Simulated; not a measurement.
# CdTe: photoexcited carriers and the lattice, part 2 of 3

Aim: how do the phonons, stress and gap of CdTe respond when electrons are lifted over the gap?

DFT LDA, scalar-relativistic, plane waves, PAW.

So far, gap on the ground-state mesh (eV): step 2 (the cell as tabulated) 0.611; step 3 (ground state, excited electrons 0 e/cell) 0.612.

The database entry behind the starting cell differs from later determinations by our own check (an axis about 1.1 % short against later determinations), so it need not match the best structure at ambient conditions.

## Step 4: Phonons, excited electrons 0 e/cell

Small displacements give forces, and their differences give the force constants; the supercell sets the range that they can have.

input.yaml reads:

```yaml
crystal:
  lattice:
    - [0.0, 3.205, 3.205]
    - [3.205, 0.0, 3.205]
    - [3.205, 3.205, 0.0]
  atoms:
    - { symbol: Cd, position: [0.0, 0.0, 0.0] }
    - { symbol: Te, position: [0.75, 0.75, 0.75] }
kpoints:
  mp_grid: { grid: [10, 10, 10] }
hamiltonian:
  xc: lda
scf:
  occupations: { method: fermi_dirac, width: 0.026 }
  n_extra_bands: 8
output:
  eigenvalues: true
phonons:
  method: fd
  supercell: [2, 2, 2]
  temperatures: { t_max: 1000, t_step: 50 }
  qpath:
    path:
      - [[0.0, 0.0, 0.0], [-0.5, -0.5, 0.0], [-0.375, -0.375, 0.25]]
      - [[-0.375, 0.0, 0.375], [0.0, 0.0, 0.0], [0.0, 0.0, 0.5], [-0.5, -0.25, 0.25], [-0.5, -0.5, 0.0]]
    npoints: 10
```

The run is started by

```
dft run input.yaml --threads 4 --pin off --max-ram 8192MiB --backend cpu --events-out ev --progress --plain --runs-dir out
```

Numbers of over 12 decimals in the logs are rounded to 6 here.

What it wrote:

```text
Warning: phonons: the dynamical matrix that this run interpolates holds no multipole term above the dipole-dipole one, and a site of this crystal is no centre of inversion, so its interpolated transverse optical and acoustic branches and sound speeds can stay off near Gamma, and the density of states and the thermodynamics with them. What a run solves at a wave vector of phonons.qpoints, Gamma apart, where the deck admits one, is free of this, and under fd what a larger phonons.supercell samples
[...]
Crystal: 16 atoms, lattice volume = 526.749 Å³
Basis set: ecut = 420 eV, 10177 PW (Γ)
Bands: 208, of which v1, the nominal top of the filled ones, is band 144 counted from 1 (143 counted from 0)
Symmetry: 192 space group operations
k-points: 10 of 125 (time reversal used)
[...]
SCF iter   1: F=—  HF=-119566.495309 eV  |F-HF|=—  |Δ(HF+E_count)|=         —  Δρ=1.43e-8  dr2=5.66e-13  ethr=1.00e-12  ⟨swp⟩=3.0  Hψ=4916  notcnv=0
[...]
SCF iter   2: F=-119566.495309 eV  HF=-119566.495309 eV  |F-HF|=1.46e-11  |Δ(HF+E_count)|=    0.00e0  Δρ=7.16e-9  dr2=1.83e-13  ethr=1.00e-12  ⟨swp⟩=2.0  Hψ=3560  notcnv=0
SCF 1 converged in 2 iterations: F = -119566.495309 eV  dr2 = 1.83e-13
[...]
Crystal: 2 atoms, lattice volume = 65.844 Å³
Basis set: ecut = 420 eV, 1243 PW (Γ), exchange–correlation on 64×64×64 points (8 copies of the dense FFT grid, shifted against one another)
Bands: 26, of which v1, the nominal top of the filled ones, is band 18 counted from 1 (17 counted from 0)
Symmetry: 24 space group operations
k-points: 47 of 1000 (time reversal used)
[...]
iter 1 solved again at ethr=9.43e-8 eV; its pass at ethr=3.10e-3 eV (dr2=3.39e-5 eV) is discarded
SCF iter   1: F=—  HF=-14945.811914 eV  |F-HF|=—  |Δ(HF+E_count)|=         —  Δρ=4.56e-7  dr2=5.26e-11  ethr=9.43e-8  ⟨swp⟩=3.9  Hψ=9220  notcnv=0
eigensolver tolerance schedule: the retry pair's looser diagonalisation over-reported the residual by 644647.98 of it (diagonalisation noise at an unbounded share of the residual, at the tolerance the schedule requests for it); recorded, not acted on — ethr = c·dr2/N_el stays at c = 1.0e-1
[...]
SCF iter   2: F=-14945.811914 eV  HF=-14945.811914 eV  |F-HF|=7.28e-12  |Δ(HF+E_count)|=   1.28e-7  Δρ=2.61e-7  dr2=2.41e-11  ethr=1.00e-12  ⟨swp⟩=7.0  Hψ=5157  notcnv=0
SCF 2 converged in 2 iterations: F = -14945.811914 eV  dr2 = 2.41e-11
[...]
k-points: 171 of 1000 (irreducible under 4 space group operations, time reversal used)
[...]
SCF iter   3: F=-14945.811914 eV  HF=-14945.811914 eV  |F-HF|=0.00e0  |Δ(HF+E_count)|=  1.46e-11  Δρ=2.45e-7  dr2=1.48e-11  ethr=1.00e-12  ⟨swp⟩=1.0  Hψ=9039  notcnv=0
SCF 3 converged in 3 iterations: F = -14945.811914 eV  dr2 = 1.48e-11
NSCF: frozen V_eff on 2 k-points
DFPT response loops at Γ: preconditioner auto → none (the input reference at scf.mixing.eps_inf says where Resta's filter doesn't serve); β = 0.50; Broyden in place of MSR1
── the response to a field inside a basis, on 12×12×12 k-points: an SCF that follows is theirs, and a resumed run solves both again ──
Bands: 19, of which v1, the nominal top of the filled ones, is band 18 counted from 1 (17 counted from 0)
k-points: 182
[...]
Eigensolver: Dense (182 Hₖ)
SCF iter   1: F=—  HF=-14945.809855 eV  |F-HF|=—  |Δ(HF+E_count)|=         —  Δρ=1.45e-4  dr2=2.66e-6  ethr=1.00e-1
[...]
SCF iter   4: F=-14945.809854 eV  HF=-14945.809854 eV  |F-HF|=5.81e-9  |Δ(HF+E_count)|=   3.66e-8  Δρ=4.09e-6  dr2=8.24e-9  ethr=3.24e-10
SCF 1 converged in 4 iterations: F = -14945.809854 eV  dr2 = 8.24e-9
[...]
Symmetry: 4 space group operations
k-points: 27 of 125 (time reversal used)
[...]
SCF iter   7: F=-119566.495292 eV  HF=-119566.495292 eV  |F-HF|=2.91e-11  |Δ(HF+E_count)|=  1.46e-11  Δρ=2.40e-8  dr2=3.11e-12  ethr=1.00e-12  ⟨swp⟩=5.0  Hψ=21443  notcnv=0
SCF 2 converged in 7 iterations: F = -119566.495292 eV  dr2 = 3.11e-12
[...]
SCF iter   7: F=-119566.495288 eV  HF=-119566.495288 eV  |F-HF|=2.91e-11  |Δ(HF+E_count)|=    0.00e0  Δρ=2.57e-8  dr2=3.40e-12  ethr=1.00e-12  ⟨swp⟩=5.9  Hψ=19579  notcnv=0
SCF 3 converged in 7 iterations: F = -119566.495288 eV  dr2 = 3.40e-12
[...]
SCF converged after 2 iterations
Free energy (F): -119566.495309 eV
[...]
Internal energy: -119566.495308 eV  (E = F + TS)
E sigma→0 (E₀):  -119566.495309 eV
Entropy (-TS):   -0.000000 eV (-0.000 meV/atom)
Fermi energy:    7.938448 eV
[...]
--- Band table (eV; the first three rows and the last of 10) ---
  k-point 0: bands = [... 140 lower, 6.7834, 7.6165, 7.6165, 7.6165, 8.2282, 9.2931, 9.2931, 9.2931, ... 60 higher]
  k-point 1: bands = [... 140 lower, 6.8492, 6.8492, 7.5175, 7.5175, 8.9910, 9.3391, 9.8106, 9.8106, ... 60 higher]
  k-point 2: bands = [... 140 lower, 7.0318, 7.0318, 7.2838, 7.2838, 9.4462, 9.4547, 10.3683, 10.3683, ... 60 higher]
  k-point 9: bands = [... 140 lower, 6.4481, 6.7743, 6.7743, 7.0172, 10.3411, 10.5165, 10.5165, 10.7566, ... 60 higher]
--- Phonons: 2 displaced members + reference (amplitude 0.0025 Å, Σ member SCF iterations 14) ---
  symmetry images taken by loose's conditions (phonons.symmetry_images: auto; settled by the asymmetry read); asymmetry of the core-correction force 2.6e-8 eV/Å at the most on a site, 4.2e-7 eV/Å summed over every site of the supercell
  ASR residual: 1.006e-4 → 0.000e0 eV/Å²; symmetrization residual: 1.275e-5 eV/Å²
  largest component of a force at the reference: 8.7e-17 eV/Å
  ASR residual per site (eV/Å²): 9.09e-5 1.01e-4
  Γ frequencies (cm⁻¹): 0.00 0.00 0.00 147.89 147.89 147.89
  Unit cell's response to a homogeneous field: 3 representative field directions (Σ response iterations 15)
  ε∞ (high-frequency dielectric tensor):
        9.284629    -0.000000    -0.000000
       -0.000000     9.284629     0.000000
       -0.000000     0.000000     9.284629
  ε⁰ (static dielectric tensor): not given — the deck does not say what the cell's rigid motions are, and on a molecule in a box or a wire the rigid rotations would enter the sum over the modes at Γ. For a crystal or a slab, whose only rigid motions are the translations, set phonons.rigid_motions: translations.
  Born effective charges Z* (e; rows j = field, columns β = displacement):
    site 0:
         2.13689   -0.00000    0.00000
        -0.00000    2.13689   -0.00000
         0.00000   -0.00000    2.13689
    site 1:
        -2.13689    0.00000   -0.00000
         0.00000   -2.13689    0.00000
        -0.00000    0.00000   -2.13689
  Z* charge neutrality: 6.776e-4 e pre-enforcement
  solved inside a basis spanned on the 10×10×10 k-mesh, on 12×12×12 k-points transformed towards the longest dipole: ε∞ is read to err by 2.5e-2, Z* by 2.1e-2 e; Z* is corrected for what the basis lacks
  optical modes at Γ without the LO–TO term, one row a degenerate level:
      ω (cm⁻¹)  modes    IR ((D/Å)²/amu)
        147.89      3             5.2883
  optical modes at Γ + LO–TO along q̂ = [1.0000, 0.0000, 0.0000]:
      ω (cm⁻¹)  modes    IR ((D/Å)²/amu)
        147.89      2             3.5255
        167.40      1             1.7628
  optical modes at Γ + LO–TO along q̂ = [0.0000, 1.0000, 0.0000]:
      ω (cm⁻¹)  modes    IR ((D/Å)²/amu)
        147.89      2             3.5255
        167.40      1             1.7628
  optical modes at Γ + LO–TO along q̂ = [0.0000, 0.0000, 1.0000]:
      ω (cm⁻¹)  modes    IR ((D/Å)²/amu)
        147.89      2             3.5255
        167.40      1             1.7628
  density of states and harmonic sums: on the 18×18×18 q-mesh, interpolated from the force constants of a 2×2×2 supercell (with the dipole–dipole term)
  largest difference from the sums on the solved wave vectors: F 7.69e-2 eV, S 1.09e-4 and C_V 3.23e-5 eV/K
  zero-point energy: 0.038878 eV/cell   skipped modes (ω ≤ 0): 3   left out of the sums: 8.57e-5 of the cell's modes: C_V's classical limit lies that fraction below 3 k_B per atom; for a crystal, a wire or a layer, F and S can be off by more, and a phonons.interpolated_qmesh denser along its periods is the remedy for the sampling
```

It took 2.8 min on 4 threads of Arm Neoverse V2, shared host; peak memory 4 GiB.

Numbers from this step:

```
free energy               : -119566.4953 eV
supercell atoms           : 16
Γ frequencies             : 0, 0, 0, 147.9, 147.9, 147.9 cm⁻¹ (negative: imaginary), no LO-TO term
ε static absent           : rigid_motions_undeclared
lowest on path            : 0 cm⁻¹
zero point energy         : 0.03888 eV/cell
point group               : -43m
unstable on mesh          : no
share imaginary           : 0
highest frequency         : 166.9 cm⁻¹
mean frequency            : 104.5 cm⁻¹
Debye temperature moment2 : 217 K, from the second moment of the spectrum
log mean frequency        : 86.8 cm⁻¹
```

LO-TO term included. The phonon branches at the labelled points (cm⁻¹):

```csv
point,branch 1,branch 2,branch 3,branch 4,branch 5,branch 6
Γ,0,0,0,148,148,167
halfway,26,26,78,151,151,160
X,35,35,132,133,154,154
halfway,35,45,128,132,154,157
U,34,60,117,132,153,160
jump to K,34,60,117,132,153,160
halfway,24,45,76,150,153,156
Γ,0,0,0,148,148,167
halfway,21,21,73,149,149,161
L,29,29,110,149,151,151
halfway,34,55,107,139,153,158
W,46,59,118,127,156,159
halfway,40,47,125,130,156,157
X,35,35,132,133,154,154
```

The phonon branches as a text plot (rows in cm⁻¹):

```
    164 |******                   ***********
    157 |      ** ****************           **    **************
    150 |*********        ******************************
    143 |         ***        **                    ***
    136 |            *     **                         ***
    129 |            ******                              ********
    122 |           *   **                                  **
    115 |         **      *                              ***
    108 |                  *                    *********
    101 |        *          *                  *
     94 |       *            **               *
     87 |                      *             *
     80 |      *
     73 |                       *           *
     66 |    **            **    *
     59 |                **  **            *           *****
     52 |               *      *  **                 **     **
     45 |   *          *        *         *         *    ******
     38 |           ****         *                 *   **     ***
     31 |  *    ****    *******     *    *      *******
     24 |    ***               ** **         ***
     17 | * *                    *****  *  **
     10 |  *                        **   **
      3 |**                          ****
         Γ           X  U|K            Γ         L        W     X
```

Tetrahedra on 18 18 18, mean over bins of 2 cm⁻¹. The phonon density of states by wavenumber; read off at these points:

```csv
wavenumber (cm⁻¹),phonon density of states (1/cm⁻¹/cell)
1.0,3.0e-5
7.0,0.00136
13.0,0.00546
19.0,0.0141
23.0,0.0253
29.0,0.0782
35.0,0.0937
41.0,0.0418
47.0,0.0291
53.0,0.0323
59.0,0.0423
63.0,0.0166
69.0,0.00467
75.0,0.00619
81.0,0.00812
87.0,0.0108
93.0,0.0147
99.0,0.0210
105.0,0.0377
107.0,0.0576
109.0,0.0327
115.0,0.0173
121.0,0.00792
127.0,0.00359
133.0,0.0309
139.0,0.0352
145.0,0.0374
149.0,0.137
151.0,0.263
155.0,0.213
161.0,0.0209
167.0,0.00357
```

On this path the spectrum ends at 167 cm⁻¹ (at Γ). No branch goes imaginary on this path.

## Step 5: Self-consistent run, excited carriers

input.yaml, the sections that differ from step 4:

```yaml
scf:
  occupations: { method: fermi_dirac, width: 0.026, conduction_electrons: 0.04 }
  n_extra_bands: 8
output:
  forces: true
  stress: true
  eigenvalues: true
  populations: true
# crystal, kpoints, hamiltonian: as in step 4
# phonons: removed
```

What it wrote:

```text
[...]
Crystal: 2 atoms, lattice volume = 65.844 Å³
Basis set: ecut = 420 eV, 1243 PW (Γ)
Bands: 27, of which v1, the nominal top of the filled ones, is band 18 counted from 1 (17 counted from 0)
Symmetry: 24 space group operations
[...]
k-points: 47 of 1000 (time reversal used)
[...]
k-point 2: bands = [... 14 lower, -0.4740, 5.3337, 7.2701, 7.2701, 9.4496, 12.4377, 12.5853, 12.5853, ... 5 higher]
  k-point 46: bands = [... 14 lower, 0.1159, 3.1800, 5.1683, 5.2660, 11.6110, 11.6899, 13.6477, 14.1094, ... 5 higher]
--- Löwdin populations: 2 sites ---
  site symbol       q [e]
     0     Cd     18.8837
     1     Te     16.8862
  spilling = 0.006390 (of n_electrons = 36.000000)
[key lines of the parts left out:]
SCF converged after 8 iterations
Free energy (F): -14945.749224 eV
Fermi energy:    8.400150 (holes 7.479820, electrons 9.320480) eV
P = ⅓ Tr σ = 0.2068 GPa (2.068 kbar)
```

Elapsed: 2.2 s, on 4 threads; peak memory 0.46 GiB.

## Step 6: Phonons, excited electrons 0.04 e/cell

input.yaml, the sections that differ from step 5:

```yaml
output:
  eigenvalues: true
phonons:
  method: fd
  supercell: [2, 2, 2]
  temperatures: { t_max: 1000, t_step: 50 }
  qpath:
    path:
      - [[0.0, 0.0, 0.0], [-0.5, -0.5, 0.0], [-0.375, -0.375, 0.25]]
      - [[-0.375, 0.0, 0.375], [0.0, 0.0, 0.0], [0.0, 0.0, 0.5], [-0.5, -0.25, 0.25], [-0.5, -0.5, 0.0]]
    npoints: 10
# crystal, kpoints, hamiltonian, scf: as in step 5
```

What it wrote:

```text
[...]
Crystal: 2 atoms, lattice volume = 65.844 Å³
Basis set: ecut = 420 eV, 1243 PW (Γ)
Bands: 27, of which v1, the nominal top of the filled ones, is band 18 counted from 1 (17 counted from 0)
Symmetry: 24 space group operations
k-points: 47 of 1000 (time reversal used)
[...]
k-point 9: bands = [... 14 lower, -55.4966, -55.4966, -55.4966, -55.4966, -55.4966, -55.4966, -55.4966, -55.4966, ... 194 higher]
[...]
ASR residual: 9.418e-5 → 0.000e0 eV/Å²; symmetrization residual: 2.940e-5 eV/Å²
  largest component of a force at the reference: 6.1e-17 eV/Å
  ASR residual per site (eV/Å²): 9.42e-5 2.67e-5
  Γ frequencies (cm⁻¹): 0.00 0.00 0.00 144.02 144.02 144.02
[...]
[key lines of the parts left out:]
SCF converged after 2 iterations
Free energy (F): -119565.993794 eV
Fermi energy:    8.400160 (holes 7.479824, electrons 9.320496) eV
```

Run time: 2.4 min. Hardware: 4 threads; peak memory 4 GiB; 9.4 min of CPU time.

## Step 7: Self-consistent run, excited carriers

input.yaml, the sections that differ from step 6:

```yaml
scf:
  occupations: { method: fermi_dirac, width: 0.026, conduction_electrons: 0.12 }
  n_extra_bands: 8
output:
  forces: true
  stress: true
  eigenvalues: true
  populations: true
# crystal, kpoints, hamiltonian: as in step 6
# phonons: removed
```

What it wrote:

```text
[...]
Crystal: 2 atoms, lattice volume = 65.844 Å³
Basis set: ecut = 420 eV, 1243 PW (Γ)
Bands: 27, of which v1, the nominal top of the filled ones, is band 18 counted from 1 (17 counted from 0)
Symmetry: 24 space group operations
[...]
k-points: 47 of 1000 (time reversal used)
[...]
k-point 2: bands = [... 14 lower, -0.4609, 5.3159, 7.2418, 7.2418, 9.4392, 12.4256, 12.5803, 12.5803, ... 5 higher]
  k-point 46: bands = [... 14 lower, 0.1201, 3.1685, 5.1477, 5.2459, 11.5968, 11.6827, 13.6412, 14.0976, ... 5 higher]
--- Löwdin populations: 2 sites ---
  site symbol       q [e]
     0     Cd     18.9154
     1     Te     16.8503
  spilling = 0.006509 (of n_electrons = 36.000000)
[key lines of the parts left out:]
SCF converged after 7 iterations
Free energy (F): -14945.577310 eV
Fermi energy:    8.490897 (holes 7.244916, electrons 9.736878) eV
P = ⅓ Tr σ = 0.6845 GPa (6.845 kbar)
```

Run time: 2.4 s. Hardware: 4 threads; peak memory 0.46 GiB.

(Part 2 of 3 ends here.)

[Launcher and loader lines and one remark on files are left out of these logs.]

[Logs are printed without paths, hosts, clocks, repeated set-up lines and the standing remarks that a program may print on its own settings, such as how far it seeks lower states.]

[Hosts, paths, dates, database ids (printed as entryN), source tags and the programs' standing remarks are cut or masked in the printed files.]
